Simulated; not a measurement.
**Al2O3 (R-3c): Zn_Al, q = +1**

How does the lattice of Al2O3 (R-3c) respond to Zn_Al at charge +1, and which states lie at the filling edge? The model is a cell of 80 host atoms with 1 Al taken out and 1 Zn put in.

Main program and level: unnamed code; plane-wave PAW DFT, PBEsol; relaxation and single points of a defect supercell at fixed charge in a uniform background.

## Step 1: The structure

The cell holds 80 atoms: 31 Al, 1 Zn and 48 O. Its edges and angles: a = 10.278 Å, b = 10.278 Å, c = 10.278 Å, α = 55.3°, β = 55.3°, γ = 55.3°. It derives from Al2O3 (space group R-3c). Nearest the centre at fractional (0.426, 0.426, 0.426): Zn2 at 0.00 Å, O49 at 1.86 Å, O20 at 1.86 Å, O26 at 1.86 Å, O47 at 1.97 Å, O25 at 1.97 Å, O18 at 1.97 Å, Al1 at 2.66 Å. The cell carries charge +1.

As a file:

```xyz
80
Lattice="4.7733 2.7559 8.6752 -4.7733 2.7559 8.6752 0.0000 -5.5117 8.6752" Properties=species:S:1:pos:R:3 pbc="T T T"
Al    0.0000    0.0000    8.4317
Zn    0.0000    0.0000   11.0876
Al    0.0000    0.0000    1.9253
Al    0.0000    0.0000    4.5811
O     0.9268   -1.3779    5.4220
O     1.6567    0.1137    7.5908
O    -1.6567   -0.1137    5.4220
O     0.7299    1.4916    5.4220
O    -0.7299   -1.4916    7.5908
O    -0.9268    1.3779    7.5908
Al    0.0000   -2.7559   12.7694
Al    0.0000   -2.7559   15.4252
Al    0.0000   -2.7559    6.2629
Al    0.0000   -2.7559    8.9188
O     0.9268   -4.1338    9.7597
O     1.6567   -2.6422   11.9285
O    -1.6567   -2.8696    9.7597
O     0.7299   -1.2642    9.7597
O    -0.7299   -4.2475   11.9285
O    -0.9268   -1.3779   11.9285
Al   -2.3867    1.3779   12.7694
Al   -2.3867    1.3779   15.4252
Al   -2.3867    1.3779    6.2629
Al   -2.3867    1.3779    8.9188
O    -1.4598    0.0000    9.7597
O    -0.7299    1.4916   11.9285
O    -4.0434    1.2642    9.7597
O    -1.6567    2.8696    9.7597
O    -3.1166   -0.1137   11.9285
O    -3.3135    2.7559   11.9285
Al   -2.3867   -1.3779   17.1070
Al   -2.3867   -1.3779   19.7628
Al   -2.3867   -1.3779   10.6005
Al   -2.3867   -1.3779   13.2564
O    -1.4598   -2.7559   14.0973
O    -0.7299   -1.2642   16.2661
O    -4.0434   -1.4916   14.0973
O    -1.6567    0.1137   14.0973
O    -3.1166   -2.8696   16.2661
O    -3.3135    0.0000   16.2661
Al    2.3867    1.3779   12.7694
Al    2.3867    1.3779   15.4252
Al    2.3867    1.3779    6.2629
Al    2.3867    1.3779    8.9188
O     3.3135    0.0000    9.7597
O     4.0434    1.4916   11.9285
O     0.7299    1.2642    9.7597
O     3.1166    2.8696    9.7597
O     1.6567   -0.1137   11.9285
O     1.4598    2.7559   11.9285
Al    2.3867   -1.3779   17.1070
Al    2.3867   -1.3779   19.7628
Al    2.3867   -1.3779   10.6005
Al    2.3867   -1.3779   13.2564
O     3.3135   -2.7559   14.0973
O     4.0434   -1.2642   16.2661
O     0.7299   -1.4916   14.0973
O     3.1166    0.1137   14.0973
O     1.6567   -2.8696   16.2661
O     1.4598    0.0000   16.2661
Al    0.0000    2.7559   17.1070
Al    0.0000    2.7559   19.7628
Al    0.0000    2.7559   10.6005
Al    0.0000    2.7559   13.2564
O     0.9268    1.3779   14.0973
O     1.6567    2.8696   16.2661
O    -1.6567    2.6422   14.0973
O     0.7299    4.2475   14.0973
O    -0.7299    1.2642   16.2661
O    -0.9268    4.1338   16.2661
Al    0.0000    0.0000   21.4446
Al    0.0000    0.0000   24.1004
Al    0.0000    0.0000   14.9382
Al    0.0000    0.0000   17.5940
O     0.9268   -1.3779   18.4349
O     1.6567    0.1137   20.6037
O    -1.6567   -0.1137   18.4349
O     0.7299    1.4916   18.4349
O    -0.7299   -1.4916   20.6037
O    -0.9268    1.3779   20.6037
```

Screening for the image-charge correction: ε∞ = (3.29, 3.29, 3.26), ε0 = (9.66, 9.66, 11.75), from a response run on this crystal (DFPT, PBEsol) at that run's own cell.

The cell's shortest repeat is 9.5 Å.

## Step 2: Relaxing the atoms, PBEsol

Random displacements of about 0.05 Å break the site symmetry at the start, so that the relaxation can reach a distorted minimum if there is one. Forces are taken at one point at (¼, ¼, ¼). The cell holds 1 electron fewer than the neutral one, with a uniform background that keeps it neutral on the whole.

Contents of qp1.relax/input.yaml:

```yaml
crystal:
  lattice:
    - [2.38665266, 1.37793456, 4.33762254]
    - [-2.38665266, 1.37793456, 4.33762254]
    - [0.0, -2.75586912, 4.33762254]
  atoms:
    - { symbol: Al, position: [0.6479532, 0.6479532, 0.6479532] }
    - { symbol: Al, position: [0.8520468, 0.8520468, 0.8520468] }
    - { symbol: Al, position: [0.1479532, 0.1479532, 0.1479532] }
    - { symbol: Al, position: [0.3520468, 0.3520468, 0.3520468] }
    - { symbol: O, position: [0.44416831, 0.05583169, 0.75] }
    - { symbol: O, position: [0.94416831, 0.25, 0.55583169] }
    - { symbol: O, position: [0.05583169, 0.75, 0.44416831] }
    - { symbol: O, position: [0.75, 0.44416831, 0.05583169] }
    - { symbol: O, position: [0.25, 0.55583169, 0.94416831] }
    - { symbol: O, position: [0.55583169, 0.94416831, 0.25] }
  supercell: [2, 2, 2]
  defects: [{ substitution: { at: 1, symbol: Zn } }]
total_charge: 1
basis:
  ecutwfc: 420
  xc_grid: 2
hamiltonian:
  xc: pbesol
  pseudopotentials: { kind: paw, paw: { folder: soft_1 }, xc_functional: pbe }
kpoints:
  mp_grid: { grid: [1, 1, 1], shift: [0.25, 0.25, 0.25] }
scf:
  occupations: { method: fixed }
  max_iter: 80
output:
  forces: true
  charged_corrections: { epsilon: [3.29, 3.29, 3.26], static_epsilon: [9.66, 9.66, 11.75] }
relax:
  f_tol: 0.02
  max_steps: 80
  random_displacement: { amplitude: 0.05, seed: 2270 }
checkpoint:
  write: "../qp1.relax.run"
  compress: false
  write_wavefunctions: true
  write_every: 100000
```

On the command line:

```bash
$ dft run input.yaml --threads 4 --pin off --max-ram 7536MiB --backend cpu --events-out ev --progress --plain --runs-dir out
```

Numbers of over 12 decimals in the logs are rounded to 6 here.

What it wrote:

```text
[... repeated set-up lines and file paths are left out, and long positions are rounded to six places ...]
Engine: dft, aarch64-unknown-linux-gnu
Pseudopotentials: kind: paw
Pseudopotential: Al, paw, valence charge 3, recommended cutoff 420 eV (normal), soft_1/Al.paw
Pseudopotential: Zn, paw, valence charge 12, recommended cutoff 420 eV (normal), soft_1/Zn.paw
Pseudopotential: O, paw, valence charge 6, recommended cutoff 420 eV (normal), soft_1/O.paw
Functional definition: PBEsol
  exchange = pbesol_x
  correlation = pbesol_c
Crystal: 80 atoms, lattice volume = 684.717 Å³
Basis set: ecut = 420 eV, 13355 PW (Γ), exchange–correlation on 144×144×144 points (8 copies of the dense FFT grid, shifted against one another)
Bands: 276, of which v1, the nominal top of the filled ones, is band 196 counted from 1 (195 counted from 0)
Symmetry: 1 space group operations
k-points: 1
Non-local potential: Al, projectors of the file, l = 0: 2, l = 1: 2, l = 2: 1
Non-local potential: Zn, projectors of the file, l = 0: 2, l = 1: 2, l = 2: 3, l = 3: 1
Non-local potential: O, projectors of the file, l = 0: 2, l = 1: 2, l = 2: 1
PAW form: soft (Blöchl's): semilocal exchange-correlation on the pseudo side does not see the compensation charge
PAW frozen core: Al, regenerated for the run's functional, and the local potential with it (the file was generated under x = pbe(κ = 0.804, μ = 0.219515), c = pbe(β = 0.066725))
PAW frozen core: Zn, regenerated for the run's functional, and the local potential with it (the file was generated under x = pbe(κ = 0.804, μ = 0.219515), c = pbe(β = 0.066725))
PAW frozen core: O, regenerated for the run's functional, and the local potential with it (the file was generated under x = pbe(κ = 0.804, μ = 0.219515), c = pbe(β = 0.066725))
PAW one-centre angular grid: Al, 110 points (default); XC on 64 Gauss nodes
PAW one-centre angular grid: Zn, 590 points (default); XC on 64 Gauss nodes
PAW one-centre angular grid: O, 110 points (default); XC on 64 Gauss nodes
Initial density: superposition of atomic densities (chi_scale 0.1, normalization cell, long waves kept (reshape's long-wave potential 0.44 eV rms))
Initial wavefunctions: pseudopotential atomic-orbital guess
Functional: x = pbesol(κ = 0.804, μ = 0.123457), c = pbesol(β = 0.046)
SCF iter   1: F=—  HF=-46616.567354 eV  |F-HF|=—  |Δ(HF+E_count)|=         —  Δρ=1.26e-1  dr2=1.08e2  ethr=3.10e-3  ⟨swp⟩=5.0  Hψ=844  notcnv=0  defer=78
preconditioner: auto → Resta (q_TF=auto, 2.486 Å⁻¹)  ε∞=3.3  [insulator: Δε(μ)=0.061 eV  Ē_g=18.340 eV  n_scr=174 (ndim 8)  ℏωp=28.1 eV  f_vac=0.000  ε∞_Penn≈3.3]
SCF iter   2: F=—  HF=-46589.621644 eV  |F-HF|=—  |Δ(HF+E_count)|=    2.69e1  Δρ=5.22e-2  dr2=1.30e1  ethr=3.10e-3  ⟨swp⟩=5.0  Hψ=487  notcnv=0  defer=78
SCF iter   3: F=—  HF=-46588.261670 eV  |F-HF|=—  |Δ(HF+E_count)|=    1.36e0  Δρ=4.05e-2  dr2=1.04e1  ethr=3.10e-3  ⟨swp⟩=2.0  Hψ=436  notcnv=0  defer=77
SCF iter   4: F=—  HF=-46587.009017 eV  |F-HF|=—  |Δ(HF+E_count)|=    1.25e0  Δρ=2.74e-2  dr2=4.58e0  ethr=2.66e-3  ⟨swp⟩=3.0  Hψ=425  notcnv=0  defer=78
SCF iter   5: F=—  HF=-46587.331457 eV  |F-HF|=—  |Δ(HF+E_count)|=   3.22e-1  Δρ=2.89e-2  dr2=5.91e0  ethr=1.17e-3  ⟨swp⟩=3.0  Hψ=431  notcnv=0  defer=78
SCF iter   6: F=—  HF=-46586.518960 eV  |F-HF|=—  |Δ(HF+E_count)|=   8.12e-1  Δρ=1.20e-2  dr2=9.59e-1  ethr=1.17e-3  ⟨swp⟩=3.0  Hψ=203  notcnv=0  defer=78
SCF iter   7: F=—  HF=-46586.538556 eV  |F-HF|=—  |Δ(HF+E_count)|=   1.96e-2  Δρ=1.26e-2  dr2=1.19e0  ethr=2.45e-4  ⟨swp⟩=2.0  Hψ=396  notcnv=0  defer=78
SCF iter   8: F=—  HF=-46586.460543 eV  |F-HF|=—  |Δ(HF+E_count)|=   7.80e-2  Δρ=7.40e-3  dr2=3.85e-1  ethr=2.45e-4  ⟨swp⟩=2.0  Hψ=285  notcnv=0  defer=78
SCF iter   9: F=—  HF=-46586.458953 eV  |F-HF|=—  |Δ(HF+E_count)|=   1.59e-3  Δρ=7.42e-3  dr2=3.71e-1  ethr=9.81e-5  ⟨swp⟩=2.0  Hψ=202  notcnv=0  defer=78
SCF iter  10: F=—  HF=-46586.441859 eV  |F-HF|=—  |Δ(HF+E_count)|=   1.71e-2  Δρ=4.01e-3  dr2=1.00e-1  ethr=9.47e-5  ⟨swp⟩=2.0  Hψ=201  notcnv=0  defer=77
SCF iter  11: F=—  HF=-46586.453865 eV  |F-HF|=—  |Δ(HF+E_count)|=   1.20e-2  Δρ=8.49e-3  dr2=5.81e-1  ethr=2.56e-5  ⟨swp⟩=3.0  Hψ=204  notcnv=0  defer=78  recentre
SCF iter  12: F=—  HF=-46586.440613 eV  |F-HF|=—  |Δ(HF+E_count)|=   1.33e-2  Δρ=3.50e-3  dr2=1.02e-1  ethr=2.56e-5  ⟨swp⟩=3.0  Hψ=203  notcnv=0  defer=78
SCF iter  13: F=—  HF=-46586.437510 eV  |F-HF|=—  |Δ(HF+E_count)|=   3.10e-3  Δρ=1.19e-3  dr2=1.17e-2  ethr=2.56e-5  ⟨swp⟩=1.0  Hψ=200  notcnv=0  defer=78
SCF iter  14: F=—  HF=-46586.438779 eV  |F-HF|=—  |Δ(HF+E_count)|=   1.27e-3  Δρ=6.51e-3  dr2=3.37e-1  ethr=2.98e-6  ⟨swp⟩=2.0  Hψ=285  notcnv=0  defer=78  recentre
SCF iter  15: F=—  HF=-46586.437968 eV  |F-HF|=—  |Δ(HF+E_count)|=   8.10e-4  Δρ=2.48e-3  dr2=4.78e-2  ethr=2.98e-6  ⟨swp⟩=2.0  Hψ=311  notcnv=0  defer=78
SCF iter  16: F=—  HF=-46586.437144 eV  |F-HF|=—  |Δ(HF+E_count)|=   8.24e-4  Δρ=1.53e-3  dr2=1.83e-2  ethr=2.98e-6  ⟨swp⟩=1.0  Hψ=200  notcnv=0  defer=78
SCF iter  17: F=—  HF=-46586.436880 eV  |F-HF|=—  |Δ(HF+E_count)|=   2.64e-4  Δρ=1.63e-3  dr2=1.76e-2  ethr=2.98e-6  ⟨swp⟩=1.0  Hψ=200  notcnv=0  defer=77
SCF iter  18: F=—  HF=-46586.436824 eV  |F-HF|=—  |Δ(HF+E_count)|=   5.67e-5  Δρ=1.38e-3  dr2=1.35e-2  ethr=2.98e-6  ⟨swp⟩=1.0  Hψ=200  notcnv=0  defer=76
SCF iter  19: F=—  HF=-46586.436671 eV  |F-HF|=—  |Δ(HF+E_count)|=   1.53e-4  Δρ=6.61e-4  dr2=3.21e-3  ethr=2.98e-6  ⟨swp⟩=1.0  Hψ=200  notcnv=0  defer=76
SCF iter  20: F=—  HF=-46586.437118 eV  |F-HF|=—  |Δ(HF+E_count)|=   4.47e-4  Δρ=1.18e-3  dr2=1.07e-2  ethr=8.19e-7  ⟨swp⟩=1.0  Hψ=276  notcnv=0  defer=76
SCF iter  21: F=—  HF=-46586.437034 eV  |F-HF|=—  |Δ(HF+E_count)|=   8.37e-5  Δρ=1.80e-4  dr2=2.67e-4  ethr=8.19e-7  ⟨swp⟩=1.0  Hψ=200  notcnv=0  defer=76
SCF iter  22: F=—  HF=-46586.437031 eV  |F-HF|=—  |Δ(HF+E_count)|=   2.92e-6  Δρ=2.72e-4  dr2=5.49e-4  ethr=6.80e-8  ⟨swp⟩=1.0  Hψ=200  notcnv=0  defer=76
SCF iter  23: F=—  HF=-46586.437026 eV  |F-HF|=—  |Δ(HF+E_count)|=   4.83e-6  Δρ=4.63e-5  dr2=2.00e-5  ethr=6.80e-8  ⟨swp⟩=1.0  Hψ=200  notcnv=0  defer=76
SCF iter  24: F=—  HF=-46586.437025 eV  |F-HF|=—  |Δ(HF+E_count)|=   9.44e-7  Δρ=6.45e-5  dr2=3.33e-5  ethr=2.55e-9  ⟨swp⟩=4.0  Hψ=625  notcnv=0
SCF iter  25: F=-46586.437023 eV  HF=-46586.437025 eV  |F-HF|=1.46e-6  |Δ(HF+E_count)|=   4.76e-7  Δρ=1.40e-5  dr2=1.63e-6  ethr=2.55e-9  ⟨swp⟩=2.0  Hψ=621  notcnv=0
SCF 1 converged in 25 iterations: F = -46586.437023 eV  dr2 = 1.63e-6
  greatest PAW one-centre occupation: 0.990 electrons in one spin orbital (limit 2), on the Zn atom at site 1 (counted from 0), in its partial waves of l = 2
relax step   1: F+E_penalty+E_count = -46586.43702342 eV  Δ(F+E_penalty+E_count) = +0.000e0 eV  max|allowed force component| = 2.504e0 eV/Å  Δτ_max = 0.0000 Å  (25 SCF iters, dr2 threshold 1.00e-5 eV, accepted)
[... the SCF cycles and remarks between the steps are left out from here to the last step ...]
relax step   2: F+E_penalty+E_count = -46587.93092136 eV  Δ(F+E_penalty+E_count) = -1.494e0 eV  max|allowed force component| = 1.386e0 eV/Å  Δτ_max = 0.0588 Å  (13 SCF iters, dr2 threshold 1.00e-4 eV, accepted)
relax step   3: F+E_penalty+E_count = -46588.72954042 eV  Δ(F+E_penalty+E_count) = -7.986e-1 eV  max|allowed force component| = 2.504e-1 eV/Å  Δτ_max = 0.1037 Å  (10 SCF iters, dr2 threshold 1.00e-4 eV, accepted)
relax step   4: F+E_penalty+E_count = -46588.74607881 eV  Δ(F+E_penalty+E_count) = -1.654e-2 eV  max|allowed force component| = 4.113e-2 eV/Å  Δτ_max = 0.0171 Å  (10 SCF iters, dr2 threshold 3.92e-6 eV, accepted)
SCF iter   1: F=—  HF=-46588.746399 eV  |F-HF|=—  |Δ(HF+E_count)|=         —  Δρ=3.68e-4  dr2=9.45e-4  ethr=3.00e-6  ⟨swp⟩=4.0  Hψ=487  notcnv=0  defer=78
SCF iter   2: F=—  HF=-46588.746949 eV  |F-HF|=—  |Δ(HF+E_count)|=   5.50e-4  Δρ=1.58e-3  dr2=1.90e-2  ethr=2.41e-7  ⟨swp⟩=2.0  Hψ=355  notcnv=0  defer=77
SCF iter   3: F=—  HF=-46588.746422 eV  |F-HF|=—  |Δ(HF+E_count)|=   5.27e-4  Δρ=7.91e-4  dr2=4.72e-3  ethr=2.41e-7  ⟨swp⟩=2.0  Hψ=375  notcnv=0  defer=77
SCF iter   4: F=—  HF=-46588.746260 eV  |F-HF|=—  |Δ(HF+E_count)|=   1.62e-4  Δρ=1.84e-4  dr2=2.65e-4  ethr=2.41e-7  ⟨swp⟩=1.0  Hψ=200  notcnv=0  defer=76
SCF iter   5: F=—  HF=-46588.746253 eV  |F-HF|=—  |Δ(HF+E_count)|=   6.78e-6  Δρ=5.18e-5  dr2=1.92e-5  ethr=6.77e-8  ⟨swp⟩=1.0  Hψ=200  notcnv=0  defer=76
SCF iter   6: F=—  HF=-46588.746726 eV  |F-HF|=—  |Δ(HF+E_count)|=   4.73e-4  Δρ=1.58e-4  dr2=1.90e-4  ethr=4.91e-9  ⟨swp⟩=2.0  Hψ=279  notcnv=0  defer=76
SCF iter   7: F=—  HF=-46588.746719 eV  |F-HF|=—  |Δ(HF+E_count)|=   6.54e-6  Δρ=1.43e-5  dr2=9.06e-7  ethr=4.91e-9  ⟨swp⟩=2.0  Hψ=214  notcnv=0  defer=76
SCF iter   8: F=—  HF=-46588.746719 eV  |F-HF|=—  |Δ(HF+E_count)|=   7.07e-8  Δρ=6.99e-6  dr2=3.17e-7  ethr=2.31e-10  ⟨swp⟩=2.0  Hψ=347  notcnv=0  defer=76
SCF iter   9: F=-46588.746719 eV  HF=-46588.746719 eV  |F-HF|=1.18e-8  |Δ(HF+E_count)|=   3.70e-8  Δρ=2.35e-6  dr2=3.06e-8  ethr=2.55e-11  ⟨swp⟩=2.0  Hψ=814  notcnv=0
SCF 5 converged in 9 iterations: F = -46588.746719 eV  dr2 = 3.06e-8
relax step   5: F+E_penalty+E_count = -46588.74671920 eV  Δ(F+E_penalty+E_count) = -6.404e-4 eV  max|allowed force component| = 1.452e-2 eV/Å  Δτ_max = 0.0030 Å  (9 SCF iters, accepted)
NSCF: frozen V_eff on 1 k-points
the band table was solved once a step of the walk had ended and its energy, with any forces and stress, was formed, with the checks that follow a solve (1426 applications of the Hamiltonian). They found nothing against the state; [...]
SCF converged after 9 iterations
Free energy (F): -46588.746719 eV
Harris-Foulkes:  -46588.746719 eV  (|F-HF|=1.18e-8)
Internal energy: -46588.746719 eV  (E = F + TS)
E sigma→0 (E₀):  -46588.746719 eV
Fermi energy:    7.606407 eV
--- Per-component energies (eV) ---
  E_band       = 481.160538
  E_kinetic    = 9191.760513
  E_local      = -17897.429125  (includes V_loc(G=0)·N_el)
  E_nonlocal   = 3636.974332
  E_hartree    = 6801.192141
  E_xc         = -4707.160651
  E_vxc        = -5419.187806  (∫ρ·V_xc dr)
  E_paw        = -23576.543423  (= ΣΔE_a)
  E_vpaw       = -2633.375129  (= ΣTr[D̂ρ^β])
  E_aug_tail   = 0.037682  (compensation charges beyond the density's cutoff)
  E_ewald      = -20040.662676
  E_core_change = 3.084487  (= ΣΔE_core)
  E_smearing   = -0.000000  (= −TS)
  E_closure    = -0.000000  (closes the sum)
  E_deformation_potential = 18.537946  (in the stress; not in F)
  Σ components = -46588.746719   (vs F -46588.746719, Δ=0.00e0)
--- Forces (eV/Å), atoms counted from 1 ---
  atom   1  Al     0.00119731     0.00184662    -0.01452425
  atom   2  Zn     0.00267565     0.00171765     0.00435894
  [... 15 atoms left out ...]
  atom  18  O     -0.00042640     0.00037196     0.00243610
  [... 1 atom left out ...]
  atom  20  O     -0.00375211    -0.00344192     0.00703793
  [... 4 atoms left out ...]
  atom  25  O      0.00029429    -0.00059983     0.00296651
  atom  26  O      0.00068672     0.00325476     0.00481009
  [... 20 atoms left out ...]
  atom  47  O     -0.00013651    -0.00127970     0.00323558
  [... 1 atom left out ...]
  atom  49  O      0.00211603    -0.00361072     0.00801669
  [... 3 atoms left out ...]
  atom  53  Al     0.00625538    -0.00225078    -0.00001214
  [... 9 atoms left out ...]
  atom  63  Al     0.00194575     0.00748836    -0.00491283
  [... 17 atoms left out ...]
  max |Σ_I F_I| component: 4.34e-5 eV/Å
--- Charged-cell corrections in eV (Makov–Payne, q = +1.000 e, ε = [9.660, 9.660, 11.750]) ---
  F (periodic)     = -46588.746719  (uncorrected; the corrections below are reported, never added to it)
  E_corr1          = +0.228800  (monopole, q²α_M/2ε̄L, of the cell on which ε is isotropic)
  F Makov-Payne    = -46588.517920  (F + E_corr1; no measured alignment; for a localised charge, not one spread in a band: unchecked)
  no potential alignment in this run, which stands beside a crystal: run the host's input off dft write-host-input, and read the two finished runs by dft place-levels (neither reads a slab, a wire or a sheet, whose cell leaves a vacuum)
--- Band table (eV) ---
  k-point 0: bands = ["-11.5165", "-10.9985", "-10.5770", "-10.5430", [... 268 left out ...] "20.4342", "20.6410", "20.7091", "20.7158"]
--- Relaxed structure (5 steps of the walk, 5 accepted, 0 SCFs on fresh bases) ---
  F+E_penalty+E_count = -46588.74671920 eV   max|allowed force component| = 1.452e-2 eV/Å
  atoms:
    - { symbol: Al, position: [0.323546, 0.323454, 0.324269] }
    - { symbol: Zn, position: [0.427895, 0.427850, 0.428611] }
    [... 15 atoms left out ...]
    - { symbol: O, position: [0.375514, 0.213068, 0.528699] }
    [... 1 atom left out ...]
    - { symbol: O, position: [0.267098, 0.473012, 0.636694] }
    [... 4 atoms left out ...]
    - { symbol: O, position: [0.213163, 0.527918, 0.376208] }
    - { symbol: O, position: [0.473114, 0.635938, 0.267768] }
    [... 20 atoms left out ...]
    - { symbol: O, position: [0.528006, 0.375437, 0.213846] }
    [... 1 atom left out ...]
    - { symbol: O, position: [0.636011, 0.266996, 0.473765] }
    [... 3 atoms left out ...]
    - { symbol: Al, position: [0.574721, 0.071593, 0.575547] }
    [... 9 atoms left out ...]
    - { symbol: Al, position: [0.574857, 0.574676, 0.072388] }
    [... 17 atoms left out ...]
```

Wall time 51 s (4 threads of Arm Neoverse V2, shared host); peak memory 1.4 GiB; 3.2 min of CPU time.

The steps of the relaxation:

```
step  energy less that of the first step (eV)  largest force component (eV/Å)
   1                                   0.0000                          2.5044
   2                                  -1.4939                          1.3864
   3                                  -2.2925                          0.2504
   4                                  -2.3091                          0.0411
   5                                  -2.3097                          0.0145
```

The atoms that moved most (Å, from the sites as typed, ahead of the random displacement, the mean shift of all atoms taken out):

```
atom      dx      dy      dz  length
 O26  -0.048   0.093   0.011   0.105
 O49   0.104  -0.005   0.011   0.105
 O20  -0.056  -0.088   0.011   0.105
 O18   0.045  -0.024  -0.071   0.088
 O47  -0.002   0.051  -0.071   0.088
 O25  -0.043  -0.027  -0.071   0.088
 Zn2   0.000   0.000   0.050   0.050
Al44   0.030  -0.003  -0.011   0.032
```

The largest force component ends at 0.0145 eV/Å, within the tolerance of 0.02 eV/Å. The energy fell by 2.31 eV, counted from the randomly displaced start.

Neighbours of Zn2 at the end:

```
atom  distance (Å)
 O20         1.938
 O49         1.939
 O26         1.939
 O25         2.088
 O47         2.088
 O18         2.088
 Al1         2.716
Al33         2.825
Al63         2.825
Al53         2.826
```

(Continued in part 2 of 2.)

[Logs are printed without paths, hosts, clocks, repeated set-up lines and the standing remarks that a program may print on its own settings, such as how far it seeks lower states.]

[Hosts, paths, dates, database ids (printed as entryN), source tags and the programs' standing remarks are cut or masked in the printed files.]

[A defect's name tells the site on which it was built; relaxed atoms can leave that site.]

[For some hosts the program warned that the k-mesh of the response run may be too coarse for force constants and the static dielectric constant; such warnings are not shown here.]
